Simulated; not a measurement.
## Charge state 0 of V_B (site 1) in B (R-3m)

Wanted: the geometry of V_B (site 1) at charge 0 in B (R-3m), and the states that it brings. We take a cell of 96 host atoms with 1 B taken out.

Calculated with an electronic-structure code; plane-wave PAW DFT, PBEsol; relaxation and single points of a defect supercell.

## (1) Starting point

The cell holds 95 atoms: 95 B. Its edges and angles: a = 10.057 Å, b = 10.057 Å, c = 10.057 Å, α = 58.0°, β = 58.0°, γ = 58.0°. It derives from B (space group R-3m). Nearest the centre at fractional (0.505, 0.505, 0.327): B6 at 1.67 Å, B39 at 1.74 Å, B61 at 1.74 Å, B79 at 1.79 Å, B35 at 1.79 Å, B58 at 1.79 Å, B45 at 2.86 Å, B67 at 2.86 Å.

Screening for the image-charge correction: ε∞ = (10.40, 10.40, 7.74), ε0 = (10.58, 10.58, 7.78), from a response run on this crystal (DFPT, PBEsol) at that run's own cell.

The cell's shortest repeat is 9.8 Å.

Spin is on, and the cell's moment is fixed at 1 μB.

## (2) Relaxing the atoms, PBEsol

Each atom starts 0.05 Å or so off its site in a random direction: a symmetric start keeps its symmetry, and would miss off-centre moves and Jahn–Teller distortions. Forces are taken at one point at (¼, ¼, ¼). The electron count is odd, so at least one spin is unpaired; this run locks the moment at 1 μB.

Input file q0_M1.relax/input.yaml:

```yaml
crystal:
  lattice:
    - [2.43814393, 1.40766305, 4.16643309]
    - [-2.43814393, 1.40766305, 4.16643309]
    - [0.0, -2.8153261, 4.16643309]
  atoms:
    - { symbol: B, position: [0.01061714, 0.65382302, 0.01061714] }
    - { symbol: B, position: [0.01061714, 0.01061714, 0.65382302] }
    - { symbol: B, position: [0.65382302, 0.01061714, 0.01061714] }
    - { symbol: B, position: [0.34617698, 0.98938286, 0.98938286] }
    - { symbol: B, position: [0.98938286, 0.34617698, 0.98938286] }
    - { symbol: B, position: [0.98938286, 0.98938286, 0.34617698] }
    - { symbol: B, position: [0.22158835, 0.62980812, 0.22158835] }
    - { symbol: B, position: [0.22158835, 0.22158835, 0.62980812] }
    - { symbol: B, position: [0.62980812, 0.22158835, 0.22158835] }
    - { symbol: B, position: [0.37019188, 0.77841165, 0.77841165] }
    - { symbol: B, position: [0.77841165, 0.37019188, 0.77841165] }
    - { symbol: B, position: [0.77841165, 0.77841165, 0.37019188] }
  supercell: [2, 2, 2]
  defects: [{ vacancy: 73 }]
basis:
  ecutwfc: 420
  xc_grid: 2
hamiltonian:
  xc: pbesol
  pseudopotentials: { kind: paw, paw: { folder: soft_1 }, xc_functional: pbe }
kpoints:
  mp_grid: { grid: [1, 1, 1], shift: [0.25, 0.25, 0.25] }
magnetization:
  spin_polarized: true
  initial_magnetization: 1
  spin_locking: { lock_magnetization: hard }
scf:
  occupations: { method: fixed }
  max_iter: 80
output:
  forces: true
  charged_corrections: { epsilon: [10.4, 10.4, 7.74], static_epsilon: [10.58, 10.58, 7.78] }
relax:
  f_tol: 0.02
  max_steps: 80
  random_displacement: { amplitude: 0.05, seed: 2130 }
checkpoint:
  write: "../q0_M1.relax.run"
  compress: false
  write_wavefunctions: true
  write_every: 100000
```

Run with:

```console
> dft run input.yaml --threads 4 --pin off --max-ram 7536MiB --backend cpu --events-out ev --progress --plain --runs-dir out
```

Numbers of over 12 decimals in the logs are rounded to 6 here.

The program printed:

```text
[... repeated set-up lines and file paths are left out, and long positions are rounded to six places ...]
Engine: dft, aarch64-unknown-linux-gnu
Pseudopotentials: kind: paw
Pseudopotential: B, paw, valence charge 3, recommended cutoff 420 eV (normal), soft_1/B.paw
Functional definition: PBEsol
  exchange = pbesol_x
  correlation = pbesol_c
Crystal: 95 atoms, lattice volume = 686.379 Å³
Basis set: ecut = 420 eV, 13449 PW (Γ), exchange–correlation on 144×144×144 points (8 copies of the dense FFT grid, shifted against one another)
Bands: 238, of which v1, the nominal top of the filled ones, is band 143 counted from 1 (142 counted from 0)
Symmetry: 1 space group operations
k-points: 1
Non-local potential: B, projectors of the file, l = 0: 2, l = 1: 2, l = 2: 1
PAW form: soft (Blöchl's): semilocal exchange-correlation on the pseudo side does not see the compensation charge
PAW frozen core: B, regenerated for the run's functional, and the local potential with it (the file was generated under x = pbe(κ = 0.804, μ = 0.219515), c = pbe(β = 0.066725))
PAW one-centre angular grid: B, 110 points (default); XC on 64 Gauss nodes
Initial density: superposition of atomic densities (chi_scale 0.1, normalization cell)
Starting moments: Σ|m| = 1 μB on 95 of 95 sites
Initial wavefunctions: pseudopotential atomic-orbital guess
Functional: x = pbesol(κ = 0.804, μ = 0.123457), c = pbesol(β = 0.046)
SCF iter   1: F=—  HF=-14530.204642 eV  |F-HF|=—  |Δ(HF+E_count)|=         —  Δρ=4.77e-2 (↑4.77e-2 ↓4.76e-2)  dr2=9.63e1  dr2_m=3.61e-2  M=1.000 μB ∫|m|=1.001 μB  β_m=0.30  ethr=3.10e-3  ⟨swp⟩=4.0  Hψ=1956  notcnv=0  defer=184
preconditioner: auto → Resta (q_TF=auto, 2.357 Å⁻¹)  ε∞=4.5  [insulator: Δε(μ)=0.313 eV  Ē_g=12.833 eV  n_scr=168 (ndim 8)  ℏωp=23.9 eV  f_vac=0.000  ε∞_Penn≈4.5]
spin=Collinear: Resta preconditioning applied to the charge; magnetization (m = ρ↑ − ρ↓) channel mixes plain (no charge-response kernel on spin).
SCF iter   2: F=—  HF=-14512.367110 eV  |F-HF|=—  |Δ(HF+E_count)|=    1.78e1  Δρ=3.36e-2 (↑3.36e-2 ↓3.35e-2)  dr2=4.59e1  dr2_m=1.86e-2  M=1.000 μB ∫|m|=1.012 μB  β_m=0.64  ethr=3.10e-3  ⟨swp⟩=2.0  Hψ=689  notcnv=0  defer=185
SCF iter   3: F=—  HF=-14495.931396 eV  |F-HF|=—  |Δ(HF+E_count)|=    1.64e1  Δρ=4.10e-3 (↑4.10e-3 ↓4.03e-3)  dr2=6.69e-1  dr2_m=7.86e-4  M=1.000 μB ∫|m|=1.090 μB  β_m=0.78  ethr=3.10e-3  ⟨swp⟩=3.0  Hψ=610  notcnv=0  defer=185
SCF iter   4: F=—  HF=-14495.791269 eV  |F-HF|=—  |Δ(HF+E_count)|=   1.40e-1  Δρ=1.17e-3 (↑1.16e-3 ↓1.17e-3)  dr2=7.83e-2  dr2_m=1.09e-4  M=1.000 μB ∫|m|=1.106 μB  β_m=0.82  ethr=2.35e-4  ⟨swp⟩=2.0  Hψ=701  notcnv=0  defer=187
SCF iter   5: F=—  HF=-14495.791196 eV  |F-HF|=—  |Δ(HF+E_count)|=   7.31e-5  Δρ=4.37e-4 (↑4.24e-4 ↓4.37e-4)  dr2=1.05e-2  dr2_m=3.86e-5  M=1.000 μB ∫|m|=1.109 μB  β_m=0.85  ethr=2.75e-5  ⟨swp⟩=2.5  Hψ=564  notcnv=0  defer=187
SCF iter   6: F=—  HF=-14495.793679 eV  |F-HF|=—  |Δ(HF+E_count)|=   2.48e-3  Δρ=1.50e-4 (↑1.50e-4 ↓1.48e-4)  dr2=1.37e-3  dr2_m=1.87e-6  M=1.000 μB ∫|m|=1.110 μB  β_m=0.88  ethr=3.69e-6  ⟨swp⟩=2.0  Hψ=457  notcnv=0  defer=187
SCF iter   7: F=—  HF=-14495.794206 eV  |F-HF|=—  |Δ(HF+E_count)|=   5.27e-4  Δρ=5.32e-5 (↑5.05e-5 ↓5.32e-5)  dr2=2.08e-4  dr2_m=3.21e-7  M=1.000 μB ∫|m|=1.110 μB  β_m=0.87  ethr=4.80e-7  ⟨swp⟩=2.0  Hψ=613  notcnv=0  defer=176
SCF iter   8: F=—  HF=-14495.794247 eV  |F-HF|=—  |Δ(HF+E_count)|=   4.06e-5  Δρ=1.49e-5 (↑1.49e-5 ↓1.45e-5)  dr2=1.17e-5  dr2_m=4.14e-8  M=1.000 μB ∫|m|=1.110 μB  β_m=0.91  ethr=7.29e-8  ⟨swp⟩=2.0  Hψ=507  notcnv=0  defer=179
SCF iter   9: F=-14495.794250 eV  HF=-14495.794251 eV  |F-HF|=1.33e-6  |Δ(HF+E_count)|=   4.58e-6  Δρ=5.48e-6 (↑5.06e-6 ↓5.48e-6)  dr2=2.21e-6  dr2_m=1.00e-8  M=1.000 μB ∫|m|=1.110 μB  ethr=3.51e-9  ⟨swp⟩=3.0  Hψ=1054  notcnv=0
SCF 1 converged in 9 iterations: F = -14495.794250 eV  dr2 = 2.21e-6
  greatest PAW one-centre occupation: 0.559 electrons in one spin orbital (limit 2), on the B atom at site 2 (counted from 0), in its partial waves of l = 0
relax step   1: F+E_penalty+E_count = -14495.79425000 eV  Δ(F+E_penalty+E_count) = +0.000e0 eV  max|allowed force component| = 1.828e0 eV/Å  Δτ_max = 0.0000 Å  (9 SCF iters, dr2 threshold 1.00e-5 eV, accepted)
[... the SCF cycles and remarks between the steps are left out from here to the last step ...]
relax step   2: F+E_penalty+E_count = -14497.75554751 eV  Δ(F+E_penalty+E_count) = -1.961e0 eV  max|allowed force component| = 9.101e-1 eV/Å  Δτ_max = 0.0901 Å  (6 SCF iters, dr2 threshold 1.00e-4 eV, accepted)
relax step   3: F+E_penalty+E_count = -14498.19660702 eV  Δ(F+E_penalty+E_count) = -4.411e-1 eV  max|allowed force component| = 6.750e-1 eV/Å  Δτ_max = 0.2000 Å  (6 SCF iters, dr2 threshold 5.18e-5 eV, accepted)
relax step   4: F+E_penalty+E_count = -14498.46421267 eV  Δ(F+E_penalty+E_count) = -2.676e-1 eV  max|allowed force component| = 5.276e-1 eV/Å  Δτ_max = 0.1579 Å  (6 SCF iters, dr2 threshold 1.00e-4 eV, accepted)
relax step   5: F+E_penalty+E_count = -14498.64343219 eV  Δ(F+E_penalty+E_count) = -1.792e-1 eV  max|allowed force component| = 9.019e-2 eV/Å  Δτ_max = 0.0662 Å  (5 SCF iters, dr2 threshold 1.00e-4 eV, accepted)
relax step   6: F+E_penalty+E_count = -14498.64657622 eV  Δ(F+E_penalty+E_count) = -3.144e-3 eV  max|allowed force component| = 4.226e-2 eV/Å  Δτ_max = 0.0099 Å  (6 SCF iters, dr2 threshold 5.08e-7 eV, accepted)
relax step   7: F+E_penalty+E_count = -14498.64748162 eV  Δ(F+E_penalty+E_count) = -9.054e-4 eV  max|allowed force component| = 2.707e-2 eV/Å  Δτ_max = 0.0048 Å  (6 SCF iters, accepted)
SCF iter   1: F=—  HF=-14498.647854 eV  |F-HF|=—  |Δ(HF+E_count)|=         —  Δρ=1.53e-4 (↑1.50e-4 ↓1.53e-4)  dr2=9.76e-4  dr2_m=2.26e-6  M=1.000 μB ∫|m|=1.109 μB  β_m=0.30  ethr=4.17e-6  ⟨swp⟩=4.0  Hψ=887  notcnv=0  defer=187
SCF iter   2: F=—  HF=-14498.647690 eV  |F-HF|=—  |Δ(HF+E_count)|=   1.65e-4  Δρ=9.85e-5 (↑9.68e-5 ↓9.85e-5)  dr2=3.06e-4  dr2_m=1.11e-6  M=1.000 μB ∫|m|=1.109 μB  β_m=0.51  ethr=3.42e-7  ⟨swp⟩=1.0  Hψ=492  notcnv=0  defer=174
SCF iter   3: F=—  HF=-14498.647594 eV  |F-HF|=—  |Δ(HF+E_count)|=   9.55e-5  Δρ=2.34e-5 (↑2.33e-5 ↓2.34e-5)  dr2=1.02e-5  dr2_m=1.12e-7  M=1.000 μB ∫|m|=1.109 μB  β_m=0.64  ethr=1.07e-7  ⟨swp⟩=2.0  Hψ=509  notcnv=0  defer=174
SCF iter   4: F=—  HF=-14498.647796 eV  |F-HF|=—  |Δ(HF+E_count)|=   2.02e-4  Δρ=3.55e-6 (↑3.55e-6 ↓3.43e-6)  dr2=3.18e-7  dr2_m=7.21e-9  M=1.000 μB ∫|m|=1.109 μB  β_m=0.71  ethr=3.59e-9  ⟨swp⟩=2.0  Hψ=583  notcnv=0  defer=174
iter 5 did not close the SCF: its close was put off for a magnetic moment that had not settled (scf_convergence_deferred on its scf_iter line)
SCF iter   5: F=-14498.647796 eV  HF=-14498.647796 eV  |F-HF|=5.14e-9  |Δ(HF+E_count)|=   2.50e-8  Δρ=1.05e-6 (↑9.24e-7 ↓1.05e-6)  dr2=2.46e-8  dr2_m=1.17e-9  M=1.000 μB ∫|m|=1.109 μB  β_m=0.77  ethr=3.51e-11  ⟨swp⟩=3.5  Hψ=1055  notcnv=0
SCF iter   6: F=-14498.647796 eV  HF=-14498.647796 eV  |F-HF|=8.37e-11  |Δ(HF+E_count)|=   2.64e-9  Δρ=2.91e-7 (↑2.91e-7 ↓2.89e-7)  dr2=2.31e-9  dr2_m=1.08e-10  M=1.000 μB ∫|m|=1.109 μB  ethr=8.64e-12  ⟨swp⟩=1.0  Hψ=958  notcnv=0
SCF 8 converged in 6 iterations: F = -14498.647796 eV  dr2 = 2.31e-9
relax step   8: F+E_penalty+E_count = -14498.64779622 eV  Δ(F+E_penalty+E_count) = -3.146e-4 eV  max|allowed force component| = 9.620e-3 eV/Å  Δτ_max = 0.0053 Å  (6 SCF iters, accepted)
NSCF: frozen V_eff on 1 k-points
the band table was solved once a step of the walk had ended and its energy, with any forces and stress, was formed, with the checks that follow a solve (2525 applications of the Hamiltonian). They found nothing against the state; [...]
SCF converged after 6 iterations
Stability checked in part: among states of this total moment the steps that led to this state did not find it unstable. No probe was made; neither looks for a lower state of another moment (fixed_total_moment; see scf.lower_state_search)
Magnetization: 1.0000 μB (143.0000 up, 142.0000 down)
Absolute magnetization: 1.1112 μB (∫|ρ↑−ρ↓|, with the PAW one-centre terms)
Spin contamination: 0.0010 ħ² per cell (⟨S²⟩ above its minimum at these occupations)
Per-site moments (μB) at R_I (Å): [(0.00126214, 0.687736), (0.00646883, 0.686932), (0.00125827, 0.687744), [... 92 left out ...]
Free energy (F): -14498.647796 eV
Harris-Foulkes:  -14498.647796 eV  (|F-HF|=8.37e-11)
Internal energy: -14498.647796 eV  (E = F + TS)
E sigma→0 (E₀):  -14498.647796 eV
Fermi energy:    9.362166 (↑ 9.362166, ↓ 8.877704) eV
--- Per-component energies (eV) ---
  E_band       = 727.572291
  E_kinetic    = 4765.279994
  E_local      = -2607.417846  (includes V_loc(G=0)·N_el)
  E_nonlocal   = 746.274345
  E_hartree    = 877.319417
  E_xc         = -3117.625080
  E_vxc        = -3683.054399  (∫ρ·V_xc dr)
  E_paw        = -7128.934077  (= ΣΔE_a)
  E_vpaw       = -248.149190  (= ΣTr[D̂ρ^β])
  E_aug_tail   = 0.000643  (compensation charges beyond the density's cutoff)
  E_ewald      = -8034.942729
  E_core_change = 1.397536  (= ΣΔE_core)
  E_smearing   = -0.000000  (= −TS)
  E_closure    = -0.000000  (closes the sum)
  Σ components = -14498.647796   (vs F -14498.647796, Δ=0.00e0)
--- Forces (eV/Å), atoms counted from 1 ---
  atom   1  B     -0.00165437    -0.00016839    -0.00059195
  atom   2  B      0.00090592     0.00264943    -0.00261534
  [... 2 atoms left out ...]
  atom   5  B     -0.00056402     0.00052915    -0.00102495
  atom   6  B     -0.00217048    -0.00621979     0.00962013
  [... 17 atoms left out ...]
  atom  24  B      0.00105076     0.00347415    -0.00115994
  [... 10 atoms left out ...]
  atom  35  B      0.00020566     0.00174611    -0.00134092
  [... 3 atoms left out ...]
  atom  39  B      0.00627471     0.00481049    -0.00143908
  [... 5 atoms left out ...]
  atom  45  B     -0.00108302    -0.00018046    -0.00004828
  [... 12 atoms left out ...]
  atom  58  B      0.00289683    -0.00257613    -0.00097172
  [... 2 atoms left out ...]
  atom  61  B     -0.00439580     0.00213947     0.00304620
  [... 5 atoms left out ...]
  atom  67  B     -0.00193717    -0.00268057     0.00047041
  [... 11 atoms left out ...]
  atom  79  B     -0.00531697    -0.00450330    -0.00084905
  [... 16 atoms left out ...]
  max |Σ_I F_I| component: 1.73e-5 eV/Å
--- Band table (eV) ---
  k-point 0 ↑: bands = ["-7.1621", "-6.7391", "-6.4009", "-6.3075", [... 230 left out ...] "18.5629", "18.6925", "18.7150", "18.7344"]
  k-point 0 ↓: bands = ["-7.1522", "-6.7102", "-6.3963", "-6.2989", [... 230 left out ...] "18.5839", "18.7092", "18.7313", "18.7546"]
--- Relaxed structure (8 steps of the walk, 8 accepted, 0 SCFs on fresh bases) ---
  F+E_penalty+E_count = -14498.64779622 eV   max|allowed force component| = 9.620e-3 eV/Å
  atoms:
    - { symbol: B, position: [0.004458, 0.325225, 0.007831] }
    - { symbol: B, position: [0.006216, 0.004957, 0.326970] }
    [... 2 atoms left out ...]
    - { symbol: B, position: [0.496991, 0.174006, 0.489977] }
    - { symbol: B, position: [0.485359, 0.483810, 0.186288] }
    [... 17 atoms left out ...]
    - { symbol: B, position: [0.392957, 0.391627, 0.662375] }
    [... 10 atoms left out ...]
    - { symbol: B, position: [0.393504, 0.691871, 0.380536] }
    [... 3 atoms left out ...]
    - { symbol: B, position: [0.336621, 0.515815, 0.477731] }
    [... 5 atoms left out ...]
    - { symbol: B, position: [0.316970, 0.610403, 0.601754] }
    [... 12 atoms left out ...]
    - { symbol: B, position: [0.693182, 0.392296, 0.380389] }
    [... 2 atoms left out ...]
    - { symbol: B, position: [0.517062, 0.335458, 0.477522] }
    [... 5 atoms left out ...]
    - { symbol: B, position: [0.611767, 0.315675, 0.601590] }
    [... 11 atoms left out ...]
    - { symbol: B, position: [0.615758, 0.614369, 0.316466] }
    [... 16 atoms left out ...]
```

Elapsed: 2.1 min, on 4 threads of Arm Neoverse V1, shared host; peak memory 2 GiB.

Relaxation path:

```csv
step,energy less that of the first step (eV),largest force component (eV/Å)
1,0.0000,1.8280
2,-1.9613,0.9101
3,-2.4024,0.6750
4,-2.6700,0.5276
5,-2.8492,0.0902
6,-2.8523,0.0423
7,-2.8532,0.0271
8,-2.8535,0.0096
```

The atoms that moved most (Å, from the sites as typed, ahead of the random displacement, the mean shift of all atoms taken out):

```csv
atom,dx,dy,dz,length
B61,0.009,0.219,-0.058,0.227
B39,-0.010,0.218,-0.057,0.225
B24,0.000,0.151,-0.134,0.201
B6,0.001,-0.126,-0.054,0.137
B41,-0.001,-0.102,0.025,0.105
B64,0.002,-0.101,0.025,0.104
B58,0.018,0.087,0.024,0.092
B79,0.000,0.021,0.088,0.091
```

The largest force component ends at 0.0096 eV/Å, within the tolerance of 0.02 eV/Å. The energy fell by 2.85 eV, counted from the randomly displaced start.

The atoms nearest to the centre after the run:

```csv
atom,distance (Å)
B39,1.563
B61,1.569
B6,1.661
B35,1.808
B58,1.818
B79,1.869
B24,2.685
B41,2.772
B64,2.777
B45,2.788
B67,2.793
```

(Continued in part 2 of 2.)

[Logs are printed without paths, hosts, clocks, repeated set-up lines and the standing remarks that a program may print on its own settings, such as how far it seeks lower states.]

[Hosts, paths, dates, database ids (printed as entryN), source tags and the programs' standing remarks are cut or masked in the printed files.]

[A defect's name tells the site on which it was built; relaxed atoms can leave that site.]

[For some hosts the program warned that the k-mesh of the response run may be too coarse for force constants and the static dielectric constant; such warnings are not shown here.]
